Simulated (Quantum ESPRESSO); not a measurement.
## CdS (Greenockite): band edges against volume

How do the gap and the masses of CdS (Greenockite) follow its volume? The cell was relaxed beforehand at this level; its volume lies 1.4 % under that of the starting entry.

Method: DFT PBEsol, scalar-relativistic, plane waves, GBRV ultrasoft pseudopotentials, in Quantum ESPRESSO 7.5.

The database entry behind the starting cell differs from later determinations by our own check (about 0.35 % long), so it need not match the best structure at ambient conditions.

## (1) The structure

It takes space group P6_3mc (No. 186, hexagonal). The conventional cell has a = 4.128 Å, b = 4.128 Å, c = 6.714 Å, α = 90.00°, β = 90.00°, γ = 120.00°. Cd has 4 S at 2.52 to 2.53 Å nearest. Nearest to S lie 4 Cd at 2.52 to 2.53 Å. Farther neighbours and most contacts between anions are not listed.

## (2) Ground state

The ground state of the cell from which the strained cells are made.

scf.in reads:

```
&control
   calculation = 'scf'
   prefix = 'x'
   outdir = './tmp'
   pseudo_dir = './pseudo'
   tprnfor = .true.
   tstress = .true.
/
&system
   ibrav = 0
   nat = 4
   ntyp = 2
   ecutwfc = 40.0
   ecutrho = 240.0
   occupations = 'fixed'
   nbnd = 20
/
&electrons
   conv_thr = 1.0d-12
   mixing_beta = 0.7
   electron_maxstep = 100
/
ATOMIC_SPECIES
 Cd    112.4140  Cd.upf
 S      32.0600  S.upf
CELL_PARAMETERS angstrom
     4.128092687    0.000000000    0.000000000
    -2.064046343    3.575033136    0.000000000
     0.000000000    0.000000000    6.714046679
ATOMIC_POSITIONS crystal
 Cd     0.333333333   0.666666667  -0.000788717
 Cd     0.666666667   0.333333333   0.499211283
 S      0.333333333   0.666666667   0.375788717
 S      0.666666667   0.333333333   0.875788717
K_POINTS automatic
 6 6 4 0 0 0
```

The run is started by

```bash
OMP_NUM_THREADS=1 mpirun -n 4 pw.x -nk 4 -in scf.in > scf.out
```

Log:

```text
Program PWSCF v.7.5

     This program is part of the open-source Quantum ESPRESSO suite
     for quantum simulation of materials; please cite
         "P. Giannozzi et al., J. Phys.:Condens. Matter 21 395502 (2009);
         "P. Giannozzi et al., J. Phys.:Condens. Matter 29 465901 (2017);
         "P. Giannozzi et al., J. Chem. Phys. 152 154105 (2020);
     in publications or presentations arising from this work. More details at

     Message from routine setup:
[...]
Computing stress (Cartesian axis) and pressure

     negative rho (up, down):  4.241E-02 0.000E+00
          total   stress  (Ry/bohr**3)                   (kbar)     P=       -0.34
  -0.00000258   0.00000000   0.00000000           -0.38        0.00        0.00
   0.00000000  -0.00000258   0.00000000            0.00       -0.38        0.00
   0.00000000   0.00000000  -0.00000182            0.00        0.00       -0.27

     Writing all to output data dir ./tmp/x.save/ :
     XML data file, charge density, pseudopotentials, collected wavefunctions

   JOB DONE.
[key lines of the parts left out:]
!    total energy              =    -277.17366775 Ry
convergence has been achieved in  13 iterations
```

Elapsed: 21 s, on 4 MPI ranks of Arm Neoverse N1, shared host; peak memory 0.1 GiB.

This step gave:

| Item | Value |
| --- | --- |
| free energy | -3771.1399 eV |
| energy per atom | -942.7850 eV |
| volume per atom | 24.77 Å³ |
| pressure | -0.03433 GPa |
| gap on the ground-state mesh | 1.056 eV |

At this level the gap is 1.06 eV on the k-mesh of the self-consistent run, which can miss the band edges.

## (3) Cell, V/V0 = 1

The geometry is relaxed under the constraints or the target pressure that the input names.

The unstrained member of the series.

relax.in, as its differences from scf.in of step 2:

```diff
@@ -1,3 +1,3 @@
 &control
-   calculation = 'scf'
+   calculation = 'vc-relax'
    prefix = 'x'
@@ -7,2 +7,5 @@
    tstress = .true.
+   forc_conv_thr = 1.5d-04
+   etot_conv_thr = 1.0d-06
+   nstep = 40
 /
@@ -14,9 +17,16 @@
    ecutrho = 240.0
-   occupations = 'fixed'
-   nbnd = 20
+   occupations = 'smearing'
+   smearing = 'gaussian'
+   degauss = 0.001
 /
 &electrons
-   conv_thr = 1.0d-12
+   conv_thr = 1.0d-10
    mixing_beta = 0.7
    electron_maxstep = 100
+/
+&ions
+/
+&cell
+   press_conv_thr = 0.1
+   cell_dofree = 'shape'
 /
```

The run is started by

```bash
OMP_NUM_THREADS=1 mpirun -n 4 pw.x -nk 4 -in relax.in > relax.out
```

Log:

```text
[banner, memory and clock lines left out]
Program PWSCF v.7.5

     Message from routine setup:
     using ibrav=0 with symmetry is DISCOURAGED, use correct ibrav instead

     G-vector sticks info

     bravais-lattice index     =            0
     lattice parameter (alat)  =       7.8010  a.u.
     unit-cell volume          =     668.6679 (a.u.)^3
     number of atoms/cell      =            4
     number of atomic types    =            2
[...]
Total force =     0.000030     Total SCF correction =     0.000001

     Computing stress (Cartesian axis) and pressure

     negative rho (up, down):  4.241E-02 0.000E+00
          total   stress  (Ry/bohr**3)                   (kbar)     P=       -0.33
[...]
0.00000000  -0.00000251  -0.00000000            0.00       -0.37       -0.00
   0.00000000   0.00000000  -0.00000175            0.00        0.00       -0.26

     XML data file, charge density, pseudopotentials, collected wavefunctions
[key lines of the parts left out:]
!    total energy              =    -277.17366773 Ry
the Fermi energy is     5.9291 ev
convergence has been achieved in  12 iterations
```

Run time: 42 s. Hardware: 4 MPI ranks; peak memory 0.11 GiB.

Little changed from the start: no atom moved by 0.005 Å and no cell edge by 0.1 %.

The pressure is -0.03 GPa.

## (4) Band edges, V/V0 = 1

The curvature is taken from levels at small steps around each extremum, in 13 directions and at two step lengths.

bands.in reads:

```
&control
  verbosity = 'high'
   calculation = 'bands'
   prefix = 'x'
   outdir = './tmp'
   pseudo_dir = './pseudo'
/
&system
  nbnd = 28
   ibrav = 0
   nat = 4
   ntyp = 2
   ecutwfc = 40.0
   ecutrho = 240.0
   occupations = 'smearing'
   smearing = 'gaussian'
   degauss = 0.001
/
&electrons
  diago_full_acc = .true.
  diago_thr_init = 1.0d-9
   conv_thr = 1.0d-10
   mixing_beta = 0.7
   electron_maxstep = 100
/
ATOMIC_SPECIES
 Cd    112.4140  Cd.upf
 S      32.0600  S.upf
CELL_PARAMETERS angstrom
     4.128092687    0.000000000    0.000000000
    -2.064046343    3.575033136    0.000000000
     0.000000000    0.000000000    6.714046679
ATOMIC_POSITIONS crystal
 Cd     0.333333333   0.666666667  -0.000788717
 Cd     0.666666667   0.333333333   0.499211283
 S      0.333333333   0.666666667   0.375788717
 S      0.666666667   0.333333333   0.875788717
K_POINTS crystal
 106
   0.000000000  0.000000000  0.000000000 1
   0.005256051 -0.002628025  0.000000000 1
   0.000000000  0.004551874  0.000000000 1
   0.000000000  0.000000000  0.008548590 1
   0.003716589  0.001360366  0.000000000 1
   0.003716589 -0.005076955  0.000000000 1
   0.003716589 -0.001858295  0.006044766 1
   0.003716589 -0.001858295 -0.006044766 1
      [... 98 more points cut here ...]
```

The run is started by

```bash
OMP_NUM_THREADS=1 mpirun -n 4 pw.x -nk 4 -in bands.in > bands.out
```

Log:

```text
[banner, memory and clock lines left out]
Program PWSCF v.7.5

     Atomic positions and unit cell read from directory:
     ./tmp/x.save/

     Message from routine setup:
     using ibrav=0 with symmetry is DISCOURAGED, use correct ibrav instead

     G-vector sticks info

     bravais-lattice index     =            0
     lattice parameter (alat)  =       7.8010  a.u.
     unit-cell volume          =     668.6679 (a.u.)^3
     number of atoms/cell      =            4
     number of atomic types    =            2
     number of electrons       =        36.00
[...]
12.9877  13.0930  15.3234  15.3258

          k = 0.0000 0.0053 0.0000 (  2861 PWs)   bands (ev):

[...]
12.9877  13.0930  15.3234  15.3258

          k = 0.0000 0.0000 0.0053 (  2863 PWs)   bands (ev):

[...]
12.9869  13.0922  15.3269  15.3269

     [... levels at further points cut ...]
          k = 0.0114-0.0114-0.0114 (  2854 PWs)   bands (ev):

[...]
-1.7305  -1.6353  -1.6349  -1.2917   1.0499   4.7446   4.7515   5.4765
     5.5249   5.5391   6.6265   8.1974  11.8624  11.8750  12.1679  12.9773
    12.9897  13.0885  15.3023  15.3241

     XML data file, pseudopotentials, collected wavefunctions
```

Wall time 53 s (4 MPI ranks); peak memory 0.09 GiB.

Principal masses from central differences at 0.008 and 0.03 1/Å; none where several bands meet, where no mass tensor could be fitted or where the gap at the point is too small for a parabola; 0.04 and 0.08 1/Å away from Γ, extrapolated to zero step, since the plane-wave count jumps with k. Band extrema:

```
      band  point  k1  k2  k3  valleys in the zone  degeneracy  E - E_VBM (eV)  direct gap there (eV)  m1 (m_e)  m2 (m_e)  m3 (m_e)  DOS mass of one valley (m_e)  conductivity mass (m_e)  non-parabolicity (1/eV)
conduction      Γ   0   0   0                    1           1           1.056                  1.056     0.111     0.118     0.118                         0.116                    0.116                     0.89
   valence      Γ   0   0   0                    1           2               0                  1.056         -         -         -                             -                        -                        -
```

The gap is 1.056 eV.

## (5) Cell, V/V0 = 0.98

The volume is imposed; shape and ions relax where symmetry leaves them free.

The cell differs from the one that the last finished run ended in (a 4.128 → 4.100 Å, b 4.128 → 4.100 Å, c 6.714 → 6.669 Å).

Edit relax.in of step 3 so:

```diff
@@ -36,5 +36,5 @@
 CELL_PARAMETERS angstrom
-     4.128092687    0.000000000    0.000000000
-    -2.064046343    3.575033136    0.000000000
-     0.000000000    0.000000000    6.714046679
+     4.100386532    0.000000000    0.000000000
+    -2.050193266    3.551038902    0.000000000
+     0.000000000    0.000000000    6.668984605
 ATOMIC_POSITIONS crystal
```

The run is started by

```bash
OMP_NUM_THREADS=1 mpirun -n 4 pw.x -nk 4 -in relax.in > relax.out
```

Log:

```text
[banner, memory and clock lines left out]
Program PWSCF v.7.5

     Message from routine setup:
     using ibrav=0 with symmetry is DISCOURAGED, use correct ibrav instead

     G-vector sticks info

     bravais-lattice index     =            0
     lattice parameter (alat)  =       7.7486  a.u.
     unit-cell volume          =     655.2945 (a.u.)^3
     number of atoms/cell      =            4
     number of atomic types    =            2
[...]
Total force =     0.000078     Total SCF correction =     0.000000

     Computing stress (Cartesian axis) and pressure

     negative rho (up, down):  4.227E-02 0.000E+00
          total   stress  (Ry/bohr**3)                   (kbar)     P=       12.67
[...]
0.00000000   0.00008587   0.00000000            0.00       12.63        0.00
   0.00000000   0.00000000   0.00008668            0.00        0.00       12.75

     XML data file, charge density, pseudopotentials, collected wavefunctions
[key lines of the parts left out:]
!    total energy              =    -277.17291669 Ry
the Fermi energy is     6.7911 ev
convergence has been achieved in  13 iterations
```

Elapsed: 46 s, on 4 MPI ranks; peak memory 0.13 GiB.

Little changed from the start: no atom moved by 0.005 Å and no cell edge by 0.1 %.

The pressure is 1.27 GPa.

## (6) Band edges, V/V0 = 0.98

bands.in reads:

```
&control
  verbosity = 'high'
   calculation = 'bands'
   prefix = 'x'
   outdir = './tmp'
   pseudo_dir = './pseudo'
/
&system
  nbnd = 28
   ibrav = 0
   nat = 4
   ntyp = 2
   ecutwfc = 40.0
   ecutrho = 240.0
   occupations = 'smearing'
   smearing = 'gaussian'
   degauss = 0.001
/
&electrons
  diago_full_acc = .true.
  diago_thr_init = 1.0d-9
   conv_thr = 1.0d-10
   mixing_beta = 0.7
   electron_maxstep = 100
/
ATOMIC_SPECIES
 Cd    112.4140  Cd.upf
 S      32.0600  S.upf
CELL_PARAMETERS angstrom
     4.100386532    0.000000000    0.000000000
    -2.050193266    3.551038902    0.000000000
     0.000000000    0.000000000    6.668984605
ATOMIC_POSITIONS crystal
 Cd     0.333333333   0.666666667  -0.000788717
 Cd     0.666666667   0.333333333   0.499211283
 S      0.333333333   0.666666667   0.375788717
 S      0.666666667   0.333333333   0.875788717
K_POINTS crystal
 106
   0.000000000  0.000000000  0.000000000 1
   0.005220774 -0.002610387  0.000000000 1
   0.000000000  0.004521323  0.000000000 1
   0.000000000  0.000000000  0.008491215 1
   0.003691645  0.001351236  0.000000000 1
   0.003691645 -0.005042881  0.000000000 1
   0.003691645 -0.001845822  0.006004196 1
   0.003691645 -0.001845822 -0.006004196 1
      [... 98 more points cut here ...]
```

The run is started by

```bash
OMP_NUM_THREADS=1 mpirun -n 4 pw.x -nk 4 -in bands.in > bands.out
```

Log:

```text
[banner, memory and clock lines left out]
Program PWSCF v.7.5

     Atomic positions and unit cell read from directory:
     ./tmp/x.save/

     Message from routine setup:
     using ibrav=0 with symmetry is DISCOURAGED, use correct ibrav instead

     G-vector sticks info

     bravais-lattice index     =            0
     lattice parameter (alat)  =       7.7486  a.u.
     unit-cell volume          =     655.2945 (a.u.)^3
     number of atoms/cell      =            4
     number of atomic types    =            2
     number of electrons       =        36.00
[...]
13.2636  13.4233  15.5991  15.6015

          k = 0.0000 0.0052 0.0000 (  2803 PWs)   bands (ev):

[...]
13.2636  13.4233  15.5991  15.6015

          k = 0.0000 0.0000 0.0052 (  2803 PWs)   bands (ev):

[...]
13.2627  13.4227  15.6026  15.6026

     [... levels at further points cut ...]
          k = 0.0113-0.0113-0.0113 (  2794 PWs)   bands (ev):

[...]
-1.5204  -1.4192  -1.4187  -1.0601   1.1867   4.9789   4.9858   5.7377
     5.7893   5.8035   6.9329   8.4841  12.1196  12.1323  12.4258  13.2538
    13.2656  13.4182  15.5783  15.5997

     XML data file, pseudopotentials, collected wavefunctions
```

The job ended after 48 s (4 MPI ranks; peak memory 0.13 GiB; 3.2 min of CPU time).

Principal masses from central differences at 0.008 and 0.03 1/Å; none where several bands meet, where no mass tensor could be fitted or where the gap at the point is too small for a parabola; 0.04 and 0.08 1/Å away from Γ, extrapolated to zero step, since the plane-wave count jumps with k. Band extrema:

```
      band  point  k1  k2  k3  valleys in the zone  degeneracy  E - E_VBM (eV)  direct gap there (eV)  m1 (m_e)  m2 (m_e)  m3 (m_e)  DOS mass of one valley (m_e)  conductivity mass (m_e)  non-parabolicity (1/eV)
conduction      Γ   0   0   0                    1           1           1.099                  1.099     0.114     0.121     0.121                         0.119                    0.119                     0.86
   valence      Γ   0   0   0                    1           2               0                  1.099         -         -         -                             -                        -                        -
```

The gap is 1.099 eV, +43 meV against the first member of the series.

## (7) Cell, V/V0 = 1.02

The cell differs from the one that the last finished run ended in (a 4.100 → 4.155 Å, b 4.100 → 4.155 Å, c 6.669 → 6.759 Å).

Edit relax.in of step 5 so:

```diff
@@ -36,5 +36,5 @@
 CELL_PARAMETERS angstrom
-     4.100386532    0.000000000    0.000000000
-    -2.050193266    3.551038902    0.000000000
-     0.000000000    0.000000000    6.668984605
+     4.155431846    0.000000000    0.000000000
+    -2.077715923    3.598709542    0.000000000
+     0.000000000    0.000000000    6.758511860
 ATOMIC_POSITIONS crystal
```

The run is started by

```bash
OMP_NUM_THREADS=1 mpirun -n 4 pw.x -nk 4 -in relax.in > relax.out
```

Log:

```text
[banner, memory and clock lines left out]
Program PWSCF v.7.5

     Message from routine setup:
     using ibrav=0 with symmetry is DISCOURAGED, use correct ibrav instead

     G-vector sticks info

     bravais-lattice index     =            0
     lattice parameter (alat)  =       7.8526  a.u.
     unit-cell volume          =     682.0412 (a.u.)^3
     number of atoms/cell      =            4
     number of atomic types    =            2
[...]
Total force =     0.000124     Total SCF correction =     0.000001

     Computing stress (Cartesian axis) and pressure

     negative rho (up, down):  4.253E-02 0.000E+00
          total   stress  (Ry/bohr**3)                   (kbar)     P=      -12.02
[...]
0.00000000  -0.00008193   0.00000000            0.00      -12.05        0.00
   0.00000000   0.00000000  -0.00008124            0.00        0.00      -11.95

     XML data file, charge density, pseudopotentials, collected wavefunctions
[key lines of the parts left out:]
!    total energy              =    -277.17328199 Ry
the Fermi energy is     5.6978 ev
convergence has been achieved in  11 iterations
```

Run time: 39 s. Hardware: 4 MPI ranks; peak memory 0.13 GiB.

Little changed from the start: no atom moved by 0.005 Å and no cell edge by 0.1 %.

The pressure is -1.20 GPa.

## (8) Band edges, V/V0 = 1.02

bands.in reads:

```
&control
  verbosity = 'high'
   calculation = 'bands'
   prefix = 'x'
   outdir = './tmp'
   pseudo_dir = './pseudo'
/
&system
  nbnd = 28
   ibrav = 0
   nat = 4
   ntyp = 2
   ecutwfc = 40.0
   ecutrho = 240.0
   occupations = 'smearing'
   smearing = 'gaussian'
   degauss = 0.001
/
&electrons
  diago_full_acc = .true.
  diago_thr_init = 1.0d-9
   conv_thr = 1.0d-10
   mixing_beta = 0.7
   electron_maxstep = 100
/
ATOMIC_SPECIES
 Cd    112.4140  Cd.upf
 S      32.0600  S.upf
CELL_PARAMETERS angstrom
     4.155431846    0.000000000    0.000000000
    -2.077715923    3.598709542    0.000000000
     0.000000000    0.000000000    6.758511860
ATOMIC_POSITIONS crystal
 Cd     0.333333333   0.666666667  -0.000788717
 Cd     0.666666667   0.333333333   0.499211283
 S      0.333333333   0.666666667   0.375788717
 S      0.666666667   0.333333333   0.875788717
K_POINTS crystal
 106
   0.000000000  0.000000000  0.000000000 1
   0.005290860 -0.002645430  0.000000000 1
   0.000000000  0.004582019  0.000000000 1
   0.000000000  0.000000000  0.008605205 1
   0.003741203  0.001369375  0.000000000 1
   0.003741203 -0.005110578  0.000000000 1
   0.003741203 -0.001870602  0.006084799 1
   0.003741203 -0.001870602 -0.006084799 1
      [... 98 more points cut here ...]
```

The run is started by

```bash
OMP_NUM_THREADS=1 mpirun -n 4 pw.x -nk 4 -in bands.in > bands.out
```

Log:

```text
[banner, memory and clock lines left out]
Program PWSCF v.7.5

     Atomic positions and unit cell read from directory:
     ./tmp/x.save/

     Message from routine setup:
     using ibrav=0 with symmetry is DISCOURAGED, use correct ibrav instead

     G-vector sticks info

     bravais-lattice index     =            0
     lattice parameter (alat)  =       7.8526  a.u.
     unit-cell volume          =     682.0412 (a.u.)^3
     number of atoms/cell      =            4
     number of atomic types    =            2
     number of electrons       =        36.00
[...]
12.7217  12.7746  15.0583  15.0608

          k = 0.0000 0.0053 0.0000 (  2875 PWs)   bands (ev):

[...]
12.7217  12.7746  15.0583  15.0608

          k = 0.0000 0.0000 0.0053 (  2875 PWs)   bands (ev):

[...]
12.7208  12.7737  15.0619  15.0619

     [... levels at further points cut ...]
          k = 0.0115-0.0115-0.0115 (  2875 PWs)   bands (ev):

[...]
-1.9343  -1.8446  -1.8442  -1.5159   0.9189   4.5206   4.5274   5.2267
     5.2724   5.2865   6.3321   7.9215  11.6147  11.6272  11.9193  12.7095
    12.7237  12.7719  15.0370  15.0590

     XML data file, pseudopotentials, collected wavefunctions
```

The job ended after 50 s (4 MPI ranks; peak memory 0.13 GiB; 3.3 min of CPU time).

Principal masses from central differences at 0.008 and 0.03 1/Å; none where several bands meet, where no mass tensor could be fitted or where the gap at the point is too small for a parabola; 0.04 and 0.08 1/Å away from Γ, extrapolated to zero step, since the plane-wave count jumps with k. Band extrema:

```
      band  point  k1  k2  k3  valleys in the zone  degeneracy  E - E_VBM (eV)  direct gap there (eV)  m1 (m_e)  m2 (m_e)  m3 (m_e)  DOS mass of one valley (m_e)  conductivity mass (m_e)  non-parabolicity (1/eV)
conduction      Γ   0   0   0                    1           1           1.014                  1.014     0.108     0.115     0.115                         0.113                    0.112                     0.92
   valence      Γ   0   0   0                    1           2               0                  1.014         -         -         -                             -                        -                        -
```

The gap is 1.014 eV, -42 meV against the first member of the series.

[end of part 1 of 3]

[Launcher and loader lines and one remark on files are left out of these logs.]

[Logs are printed without paths, hosts, clocks, repeated set-up lines and the standing remarks that a program may print on its own settings, such as how far it seeks lower states.]

[Hosts, paths, dates, database ids (printed as entryN), source tags and the programs' standing remarks are cut or masked in the printed files.]
